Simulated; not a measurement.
## CeMg (Pm-3m): phonon inputs changed

Wanted: the effect of changed and faulty phonon settings on CeMg (Pm-3m).

Main program and level: unnamed code; DFT PBEsol, scalar-relativistic, plane waves, PAW.

Most raw output is cut from this account.

## (1) Starting point

Symmetry: Pm-3m, No. 221, cubic system. Conventional cell: a = 3.752 Å, b = 3.752 Å, c = 3.752 Å, α = 90.00°, β = 90.00°, γ = 90.00°. Ce has 8 Mg at 3.25 Å nearest. Nearest to Mg lie 8 Ce at 3.25 Å. Farther neighbours are not listed.

## (2) Zone-centre response

The cell comes from relaxations at this level that are not shown. The zone centre comes first: it holds the modes that light can see, as far as symmetry allows. No field response is asked, since the mesh shows no gap.

The input, input.yaml:

```yaml
crystal:
  lattice:
    - [3.7519898605, 0.0, 0.0]
    - [0.0, 3.7519898605, 0.0]
    - [0.0, 0.0, 3.7519898605]
  atoms:
    - { symbol: Ce, position: [0.5, 0.5, 0.5] }
    - { symbol: Mg, position: [0.0, 0.0, 0.0] }
kpoints:
  mp_grid: { grid: [12, 12, 12] }
hamiltonian:
  xc: pbesol
scf:
  occupations: { method: methfessel_paxton, width: 0.2 }
output:
  eigenvalues: true
phonons:
  method: dfpt
```

Run with:

```sh
> dft run input.yaml --threads 4 --pin off --max-ram 14336MiB --backend cpu --events-out ev --progress --plain --runs-dir out
```

Run time: 14 s. Hardware: 4 threads of Intel Xeon Platinum 8488C (Sapphire Rapids), shared host; peak memory 0.89 GiB; 51 s of CPU time.

This run has no spin polarisation, although Ce can carry a moment.

This step gave:

```yaml
volume_per_atom: 26.41 Å³
gap_on_the_k_mesh: 0 eV
sum_rule_residual_before_enforcement: 1.51e-4 eV/Å²
point_group: m-3m
highest_optical_mode_at_the_zone_centre_no_lo_to_term: 227.3 cm⁻¹
lowest_optical_zone_centre_mode: 227.3 cm⁻¹
```

Patterns of degenerate modes are one choice out of their space. Modes at Γ, with each element's share of the kinetic energy:

```
mode  frequency (cm⁻¹)  symmetry  Ce %  Mg %
   1               0.0  acoustic    85    15
   2               0.0  acoustic    85    15
   3               0.0  acoustic    85    15
   4             227.3       T1u    15    85
   5             227.3       T1u    15    85
   6             227.3       T1u    15    85
```

Displacements in mode 5 (227.3 cm⁻¹), the largest set to 1:
```
Ce1  0.00  0.00 -0.17
Mg2  0.00  0.00  1.00
```

Before it was imposed, the acoustic sum rule was missed by 1.5e-4 eV/Å². Small misses are needed for a sound result but don't prove that mesh and cutoff are converged. The lowest optical mode is real, 227 cm⁻¹.

## (3) The dispersion

Stability and thermal properties need the whole zone. Linear response on a 4×4×4 q mesh gives force constants as far as a supercell of that size would.

Changes to input.yaml since step 2:

```diff
@@ -18 +18,8 @@
   method: dfpt
+  qmesh: [4, 4, 4]
+  temperatures: { t_max: 1000, t_step: 50 }
+  qpath:
+    path:
+      - [[0.0, 0.0, 0.0], [0.0, 0.5, 0.0], [0.5, 0.5, 0.0], [0.0, 0.0, 0.0], [0.5, 0.5, 0.5], [0.0, 0.5, 0.0]]
+      - [[0.5, 0.5, 0.5], [0.5, 0.5, 0.0]]
+    npoints: 10
```

Run time: 7.1 min. Hardware: 4 threads; peak memory 2.7 GiB.

This step gave:

```
sum-rule residual before enforcement                       : 1.29e-4 eV/Å²
lowest frequency on the path                               : 0 cm⁻¹
highest frequency on the path or at a solved wavevector    : 231.6 cm⁻¹
mean frequency                                             : 145.7 cm⁻¹
Debye temperature (second moment)                          : 306 K
logarithmic mean frequency                                 : 120.5 cm⁻¹
lowest mode on the q mesh (acoustic modes at Γ apart)      : 5.61 cm⁻¹
zero-point energy per atom                                 : 27.09 meV
heat capacity at 300 K                                     : 23.70 J/(mol atoms K)
vibrational entropy at 300 K                               : 39.25 J/(mol atoms K)
edges of the widest gap between branches, on path and mesh : 116.8, 198 cm⁻¹
```

Frequencies (cm⁻¹) solved at each irreducible wavevector; negative means imaginary. Frequencies by wavevector, by row:

```
q in reciprocal lattice units  star  mode 1  mode 2  mode 3  mode 4  mode 5  mode 6
                        0 0 0     1       0       0       0   227.3   227.3   227.3
                     0 0 0.25     6      59    65.6    65.6   215.5   222.9   222.9
                     0 0 -0.5     3    86.1    96.2    96.2     198   217.9   217.9
                  0 0.25 0.25    12    18.6    78.5      89     210   222.2   227.6
                  0 0.25 -0.5    12    60.9    61.1    90.1   216.2   221.7   224.1
                  0 -0.5 -0.5     3     5.6     5.6    86.3   225.7   231.6   231.6
               0.25 0.25 0.25     8    69.8    69.8    74.5   217.6   223.1   223.1
               0.25 0.25 -0.5    12    53.8    70.9    99.1   216.9   220.3   229.1
               0.25 -0.5 -0.5     6    77.3    77.3    94.7   222.8   225.5   225.5
               -0.5 -0.5 -0.5     1   116.8   116.8   116.8   219.3   219.3   219.3
```

Symmetry leaves 10 wavevectors to solve. The lowest mode among them, the acoustic zeros apart, lies at q = (0, -0.5, -0.5) and is real, 5.6 cm⁻¹.

## (4) Test: finite displacements in a 5×5×5 supercell

The change under test: finite displacements in a 5×5×5 supercell. Against the base run the input also has a cap on SCF iterations.

Changes to input.yaml since step 3:

```diff
@@ -14,2 +14,3 @@
   occupations: { method: methfessel_paxton, width: 0.2 }
+  max_iter: 60
 output:
@@ -17,4 +18,4 @@
 phonons:
-  method: dfpt
-  qmesh: [4, 4, 4]
+  method: fd
+  supercell: [5, 5, 5]
   temperatures: { t_max: 1000, t_step: 50 }
```

Wall time 0.03 s (4 threads); peak memory 0.042 GiB.

The program refused the input before any cycle.

The program's message: “Error: 3 input errors — fix all and re-run
  1. invalid value for `phonons.supercell`: axis 0: the count 5 must divide kpoints.mp_grid.grid dimension 12 — the displaced supercells solve the k-mesh fol …”

The fault put into the input: a supercell that doesn't divide the k mesh.

## (5) Test: Gaussian smearing 0.01 eV

The change under test: Gaussian smearing 0.01 eV. Smearing changes how the states near the Fermi level or the gap screen a displacement. Against the base run the input also has a 2×2×2 q mesh.

Changes to input.yaml since step 4:

```diff
@@ -13,4 +13,3 @@
 scf:
-  occupations: { method: methfessel_paxton, width: 0.2 }
-  max_iter: 60
+  occupations: { method: gaussian, width: 0.01 }
 output:
@@ -18,4 +17,4 @@
 phonons:
-  method: fd
-  supercell: [5, 5, 5]
+  method: dfpt
+  qmesh: [2, 2, 2]
   temperatures: { t_max: 1000, t_step: 50 }
```

Elapsed: 58 s, on 4 threads; peak memory 1.2 GiB.

Numbers from this step:

```
sum-rule residual before enforcement                    : 8.86e-5 eV/Å²
lowest frequency on the path                            : -3.674 cm⁻¹
highest frequency on the path or at a solved wavevector : 231.9 cm⁻¹
highest optical mode at the zone centre (no LO-TO term) : 227.6 cm⁻¹
lowest optical zone-centre mode                         : 227.6 cm⁻¹
lowest mode on the q mesh (acoustic modes at Γ apart)   : 25.8 cm⁻¹
```

Frequencies (cm⁻¹) solved at each irreducible wavevector; negative means imaginary. Frequencies by wavevector, by row:

```
q in reciprocal lattice units  star  mode 1  mode 2  mode 3  mode 4  mode 5  mode 6
                        0 0 0     1       0       0       0   227.6   227.6   227.6
                     0 0 -0.5     3      92    96.8    96.8   195.1   218.3   218.3
                  0 -0.5 -0.5     3    25.8    25.8    86.6   226.6   231.9   231.9
               -0.5 -0.5 -0.5     1   120.8   120.8   120.8   223.7   223.7   223.7
```

Patterns of degenerate modes are one choice out of their space. The modes at Γ (shares of kinetic energy by element, %):

```
mode  frequency (cm⁻¹)  symmetry  Ce %  Mg %
   1               0.0  acoustic    85    15
   2               0.0  acoustic    85    15
   3               0.0  acoustic    85    15
   4             227.6       T1u    15    85
   5             227.6       T1u    15    85
   6             227.6       T1u    15    85
```

With Gaussian smearing 0.01 eV the modes at Γ move by up to 0.3 cm⁻¹.

## (6) Test: Fermi-Dirac smearing 0.025 eV

The change under test: Fermi-Dirac smearing 0.025 eV. Smearing changes how the states near the Fermi level or the gap screen a displacement. Against the base run the input also has a 2×2×2 q mesh.

Changes to input.yaml since step 5:

```diff
@@ -13,3 +13,3 @@
 scf:
-  occupations: { method: gaussian, width: 0.01 }
+  occupations: { method: fermi_dirac, width: 0.025 }
 output:
```

Wall time 65 s (4 threads); peak memory 1.2 GiB.

Numbers from this step:

```
sum-rule residual before enforcement                    : 4.83e-4 eV/Å²
lowest frequency on the path                            : -1.822 cm⁻¹
highest frequency on the path or at a solved wavevector : 232.7 cm⁻¹
highest optical mode at the zone centre (no LO-TO term) : 227.5 cm⁻¹
lowest optical zone-centre mode                         : 227.5 cm⁻¹
lowest mode on the q mesh (acoustic modes at Γ apart)   : 27.01 cm⁻¹
```

Frequencies (cm⁻¹) solved at each irreducible wavevector; negative means imaginary. Frequencies by wavevector, by row:

```
q in reciprocal lattice units  star  mode 1  mode 2  mode 3  mode 4  mode 5  mode 6
                        0 0 0     1       0       0       0   227.5   227.5   227.5
                     0 0 -0.5     3    91.1    96.7    96.7     199   218.3   218.3
                  0 -0.5 -0.5     3      27      27    86.5   226.6   232.7   232.7
               -0.5 -0.5 -0.5     1   120.6   120.6   120.6   222.5   222.5   222.5
```

Patterns of degenerate modes are one choice out of their space. Modes at Γ, with each element's share of the kinetic energy:

```
mode  frequency (cm⁻¹)  symmetry  Ce %  Mg %
   1               0.0  acoustic    85    15
   2               0.0  acoustic    85    15
   3               0.0  acoustic    85    15
   4             227.5       T1u    15    85
   5             227.5       T1u    15    85
   6             227.5       T1u    15    85
```

With Fermi-Dirac smearing 0.025 eV the modes at Γ move by up to 0.1 cm⁻¹.

## (7) Results

- highest optical mode at the zone centre (no LO-TO term), base: 227 cm⁻¹
- lowest optical zone-centre mode, base: 227 cm⁻¹
- highest optical mode at the zone centre (no LO-TO term), Gaussian smearing 0.01 eV: 228 cm⁻¹
- lowest optical zone-centre mode, Gaussian smearing 0.01 eV: 228 cm⁻¹
- highest optical mode at the zone centre (no LO-TO term), Fermi-Dirac smearing 0.025 eV: 227 cm⁻¹
- lowest optical zone-centre mode, Fermi-Dirac smearing 0.025 eV: 227 cm⁻¹

What this shows: With finite displacements in a 5×5×5 supercell the run was refused at the start: a supercell that doesn't divide the k mesh. With Gaussian smearing 0.01 eV the modes at Γ move by up to 0.3 cm⁻¹. With Fermi-Dirac smearing 0.025 eV the modes at Γ move by up to 0.1 cm⁻¹. With no gap, or one that is small against the smearing, the frequencies hang on the k mesh and the smearing, most of all near Kohn anomalies. The phonon runs are without spin polarisation, although Ce often carries a moment. The 4f shell is treated without a U, so valence and screening may be off. Spin-orbit coupling is left out, which can matter for the heavy elements here. These are harmonic frequencies at zero temperature: anharmonic shifts, linewidths and thermal expansion are left out.

[Logs are printed without paths, hosts, clocks, repeated set-up lines and the standing remarks that a program may print on its own settings, such as how far it seeks lower states.]

[Hosts, paths, dates, database ids (printed as entryN), source tags and the programs' standing remarks are cut or masked in the printed files.]
